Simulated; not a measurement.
# V_F in BaLiF3 (Pm-3m), charge 0, part 2 of 2

Wanted: the geometry of V_F at charge 0 in BaLiF3 (Pm-3m), and the states that it brings. We take a cell of 80 host atoms with 1 F taken out.

Plane-wave PAW DFT, PBEsol; relaxation and single points of a defect supercell.

So far: The structure; Relaxation, PBEsol.

**3. Single point**

Level of this step: plane-wave PAW DFT, PBEsol; single point of a neutral defect supercell on the structure relaxed with PBEsol.

Defect states can disperse in a cell of this size, so the energy is taken again at a 2×2×2 shifted mesh, on the relaxed structure. This run also reports how far each state near the gap is spread, and the spin density at the nuclei.

The sampling is now a 2×2×2 shifted mesh.

The input, q0_M1.point/input.yaml:

```yaml
crystal:
  checkpoint: "../q0_M1.relax.run"
  host: checkpoint
basis:
  ecutwfc: 420
  xc_grid: 2
hamiltonian:
  xc: pbesol
kpoints:
  mp_grid: { grid: [2, 2, 2], shift: [0.5, 0.5, 0.5] }
magnetization:
  spin_polarized: true
  initial_magnetization: 1
  spin_locking: { lock_magnetization: hard }
scf:
  occupations: { method: fermi_dirac, width: 0.01 }
  max_iter: 80
output:
  forces: true
  eigenvalues: true
  charged_corrections:
    epsilon: 2.69
    static_epsilon: 15.66
    defect_position: [0.5, 0.25, 0.75]
  eigenstates: { localisation: true }
  populations: true
  efg: {}
checkpoint:
  read: "../q0_M1.relax.run"
  write: "../q0_M1.point.run"
  compress: false
  write_wavefunctions: false
  write_every: 100000
```

Started as:

```bash
dft run input.yaml --threads 4 --pin off --max-ram 7536MiB --backend cpu --events-out ev --progress --plain --runs-dir out
```

Numbers of over 12 decimals in the logs are rounded to 6 here.

The program printed:

```text
[...]
crystal.checkpoint: the structure is that of <dir>, a `relax` run, at its step 4: its result, under pbesol at a charge of 0 e; 79 atoms read, 0 with a starting moment; crystal.structure_sha256 for this input is
Ba: output.efg is read without spin–orbit coupling, which moves field gradients at and beside such atoms by some per cent and up to a factor of two; PAW files take it under magnetization.noncollinear and magnetization.spin_orbit
[...]
Crystal: 79 atoms, lattice volume = 992.541 Å³
Basis set: ecut = 420 eV, 19579 PW (Γ), exchange–correlation on 150×150×150 points (8 copies of the dense FFT grid, shifted against one another)
Bands: 348, of which v1, the nominal top of the filled ones, is band 269 counted from 1 (268 counted from 0)
Symmetry: 1 space group operations
[...]
k-points: 4 of 8 (time reversal used)
[...]
Stability of the state it starts from, as read at its close in the collinear treatment: not read negative (Ritz values of 1 − χ₀K, real part plus size of imaginary part, from 1.1 to 1.3, by its mixing steps under no symmetry); [...]
Starting moments: Σ|m| = 1 μB on 79 of 79 sites; this step starts from the density that it was given
[...]
iter 1 solved again at ethr=5.38e-7 eV; its pass at ethr=3.10e-3 eV (dr2=2.89e-3 eV) is discarded
[...]
SCF iter   7: F=-134814.508033 eV  HF=-134814.508033 eV  |F-HF|=6.00e-9  |Δ(HF+E_count)|=   1.39e-8  Δρ=4.87e-7 (↑4.87e-7 ↓4.86e-7)  dr2=1.15e-8  dr2_m=2.73e-10  M=1.000 μB ∫|m|=1.018 μB  ethr=1.69e-11  ⟨swp⟩=3.5  Hψ=6744  notcnv=0
SCF 1 converged in 7 iterations: F = -134814.508033 eV  dr2 = 1.15e-8
[...]
SCF converged after 7 iterations
[...]
Magnetization: 1.0000 μB (269.0000 up, 268.0000 down)
Absolute magnetization: 1.0204 μB (∫|ρ↑−ρ↓|, with the PAW one-centre terms)
[...]
Per-site moments (μB) at R_I (Å): [(0.000381092, 1.153461), (0.000370194, 1.151666), (9.116632813904037e-5, 0.816197), [... 76 left out ...]
Free energy (F): -134814.508033 eV
[...]
Internal energy: -134814.508033 eV  (E = F + TS)
E sigma→0 (E₀):  -134814.508033 eV
Fermi energy:    11.103147 (↑ 11.193975, ↓ 8.268921) eV
[...]
--- Forces (eV/Å), atoms counted from 1 ---
  atom   1  Ba     0.00033339    -0.00203013     0.00226114
  atom   2  Ba     0.00567685    -0.00275185     0.00330169
  [... 5 atoms left out ...]
  atom   8  F      0.00395111     0.00240907    -0.01280306
  [... 5 atoms left out ...]
  atom  14  Li    -0.02364765    -0.00005698     0.00123649
  [... 25 atoms left out ...]
  atom  40  F      0.00574179    -0.01210512     0.00283640
  [... 8 atoms left out ...]
  atom  49  F      0.00015947     0.01406733    -0.00434668
  [... 3 atoms left out ...]
  atom  53  Li     0.02522622     0.00087164    -0.00072470
  [... 2 atoms left out ...]
  atom  56  F     -0.00507408     0.00346197    -0.01354262
  atom  57  F     -0.00503741    -0.00521525     0.01120198
  atom  58  F     -0.00491468    -0.01375864     0.00611233
  atom  59  F     -0.00725913     0.01254816    -0.00591026
  [... 16 atoms left out ...]
  atom  76  F      0.00399341    -0.00761353     0.01159565
  [... 3 atoms left out ...]
  max |Σ_I F_I| component: 6.92e-7 eV/Å
--- PAW observables at the nuclei: V_zz in 10²¹ V/m², potentials from the cell's mean, atoms counted from 1 ---
  [... 14 lines on atoms farther from the defect left out ...]
  atom   8  F  V_zz =    -0.758652   η = 0.6183   by run symmetry: allowed
            electrostatic potential = -740.510184 V   contact ρ = 3109.027200 e/Å³   contact ρ_s (e/Å³): all electrons +0.077199, valence +0.091307
  [... 10 lines on atoms farther from the defect left out ...]
  atom  14  Li V_zz =    +0.038628   η = 0.0138   by run symmetry: allowed
[...]
atom  40  F  V_zz =    -0.759371   η = 0.6119   by run symmetry: allowed
[...]
atom  49  F  V_zz =    -0.760315   η = 0.6194   by run symmetry: allowed
[...]
atom  53  Li V_zz =    +0.038931   η = 0.0138   by run symmetry: allowed
[...]
atom  56  F  V_zz =    -0.760149   η = 0.6246   by run symmetry: allowed
[...]
atom  57  F  V_zz =    -0.759486   η = 0.6192   by run symmetry: allowed
[...]
atom  58  F  V_zz =    -0.759674   η = 0.6178   by run symmetry: allowed
[...]
atom  59  F  V_zz =    -0.758227   η = 0.6230   by run symmetry: allowed
[...]
atom  76  F  V_zz =    -0.759848   η = 0.6208   by run symmetry: allowed
[...]
--- Band table (eV; the first three rows and the last of 8) ---
[...]
[... further k-points left out ...]
--- Löwdin populations: 79 sites ---
  site symbol       q [e]    m [muB]
     0     Ba      8.1553     0.0002
     1     Ba      8.1575     0.0026
  [... 5 atoms left out ...]
     7      F      7.7482     0.0062
  [... 5 atoms left out ...]
    13     Li      2.3830     0.1037
  [... 25 atoms left out ...]
    39      F      7.7482     0.0062
  [... 8 atoms left out ...]
    48      F      7.7482     0.0061
  [... 3 atoms left out ...]
    52     Li      2.3828     0.1035
  [... 2 atoms left out ...]
    55      F      7.7482     0.0061
    56      F      7.7482     0.0061
    57      F      7.7482     0.0061
    58      F      7.7482     0.0062
  [... 16 atoms left out ...]
    75      F      7.7482     0.0061
  [... 3 atoms left out ...]
  spilling = 0.009649 (of n_electrons = 537.000000)
```

Elapsed: 2.7 min, on 4 threads of Intel Xeon Platinum 8124M at 3.00GHz (Skylake/Cascade Lake), shared host; peak memory 6.5 GiB; 10 min of CPU time.

The column dr2 measures how far the density is from self-consistency, as an energy; F and HF (Harris–Foulkes) agree once it is small.

Under PBEsol at a 2×2×2 shifted mesh the largest force component on this structure is 0.03 eV/Å.

States next to the filling edge at the first k-point, on the run's own zero (eigenstates.tsv). The participation number counts the atoms that a state is spread over, of 79; bands count from 0.

```tsv
spin	band	energy (eV)	occupation	participation	largest share on	share
down	262	4.821	1.00	42.4	F16	0.05
down	263	4.835	1.00	44.9	F15	0.03
down	264	4.847	1.00	41.9	F64	0.05
down	265	4.855	1.00	44.9	F27	0.03
down	266	4.936	1.00	46.9	F25	0.03
down	267	4.939	1.00	47.7	F77	0.03
down	268	11.590	0.00	29.3	Ba41	0.07
down	269	11.802	0.00	43.7	Ba1	0.04
down	270	12.120	0.00	30.6	Li14	0.08
down	271	12.976	0.00	30.3	Ba12	0.09
down	272	12.979	0.00	36.9	Ba52	0.06
up	263	4.833	1.00	44.8	F74	0.03
up	264	4.845	1.00	42.1	F64	0.05
up	265	4.853	1.00	44.5	F27	0.03
up	266	4.935	1.00	46.5	F25	0.03
up	267	4.938	1.00	47.2	F77	0.03
up	268	10.501	1.00	10.6	Li14	0.17
up	269	11.771	0.00	43.7	Ba12	0.03
up	270	11.867	0.00	45.3	Ba1	0.04
up	271	12.818	0.00	21.3	Ba12	0.12
up	272	12.856	0.00	25.3	Ba41	0.09
up	273	13.008	0.00	38.4	Ba61	0.05
```

Under PBEsol at the first k-point of a 2×2×2 shifted mesh, the highest filled state is spin up, spread over 11 of 79 atoms, and the lowest empty one, 1.09 eV above it, is spin down, spread over 29 of 79 atoms.

Valence electrons by atom (Löwdin), nearest atoms first, with the excess over far atoms of the same element, which can also hold differences between inequivalent host sites (the log counts sites from 0):

```tsv
atom	distance from the centre (Å)	electrons	excess
Li14	2.04	2.383	0.077
Li53	2.05	2.383	0.077
F76	2.78	7.748	0.002
F40	2.79	7.748	0.002
F49	2.79	7.748	0.002
F8	2.79	7.748	0.002
F57	2.79	7.748	0.002
F58	2.79	7.748	0.002
```

The atoms' spheres hold 0.20 of the 1 μB, none over 0.04 μB.

Isotropic hyperfine couplings from the contact spin densities (Fermi contact term with core polarisation, no dipolar part), the largest:

```tsv
atom	isotope	distance from the centre (Å)	contact spin density (e/Å³)	A (MHz)
Ba12	137Ba	2.81	2.02	149.8
Ba52	137Ba	2.81	2.02	149.6
Ba41	137Ba	2.82	2.01	148.8
Ba70	137Ba	2.81	2.00	148.4
F15	19F	5.60	0.140	87.5
F64	19F	5.59	0.131	81.8
F76	19F	2.78	0.0775	48.3
F40	19F	2.79	0.0773	48.2
F58	19F	2.79	0.0772	48.2
F59	19F	2.80	0.0772	48.1
```

**4. Outcome**

* charge: 0
* total moment: 1.00 μB, locked in the input
* energy gained in the first finished relaxation of this state as set up: 0.44 eV, from the randomly displaced start
* largest displacement from the ideal sites: 0.07 Å
* atoms nearest to the centre: Li 2.04, Li 2.05, F 2.78, F 2.79, F 2.79, F 2.79, F 2.79, F 2.79, F 2.80, F 2.80, Ba 2.81, Ba 2.81, Ba 2.81, Ba 2.82 Å
* highest filled state at the first k-point: spin up, spread over 11 of 79 atoms
* lowest empty state at the first k-point: 1.09 eV above it, spin down, spread over 29 of 79 atoms
* largest contact hyperfine coupling: 150 MHz (137Ba, Ba12)

**Reading.** At charge 0 the cell relaxes by 0.44 eV from its start (a figure that depends in part on that start) in its first finished relaxation; after the last one (PBEsol) atoms stand up to 0.07 Å from the ideal sites; at the first k-point the highest filled state is spread over 11 of 79 atoms and the lowest empty one lies 1.09 eV above it. place-levels (PBEsol) holds charge 0 at 1 μB, and puts (+1/0) at 5.73 eV and (0/−1) at 6.64 eV above the valence top, with a gap of 6.62 eV. The energy fell by 0.437 eV from the randomly displaced start; against the sites as typed, Li53 ends farthest off, by 0.07 Å, once the mean shift is taken out. What this leaves open: PBEsol makes the gap too small and tends to spread out bound carriers; spin–orbit coupling, which can matter with heavy atoms, is left out.

[Logs are printed without paths, hosts, clocks, repeated set-up lines and the standing remarks that a program may print on its own settings, such as how far it seeks lower states.]

[Hosts, paths, dates, database ids (printed as entryN), source tags and the programs' standing remarks are cut or masked in the printed files.]

[A defect's name tells the site on which it was built; relaxed atoms can leave that site.]

[For some hosts the program warned that the k-mesh of the response run may be too coarse for force constants and the static dielectric constant; such warnings are not shown here.]
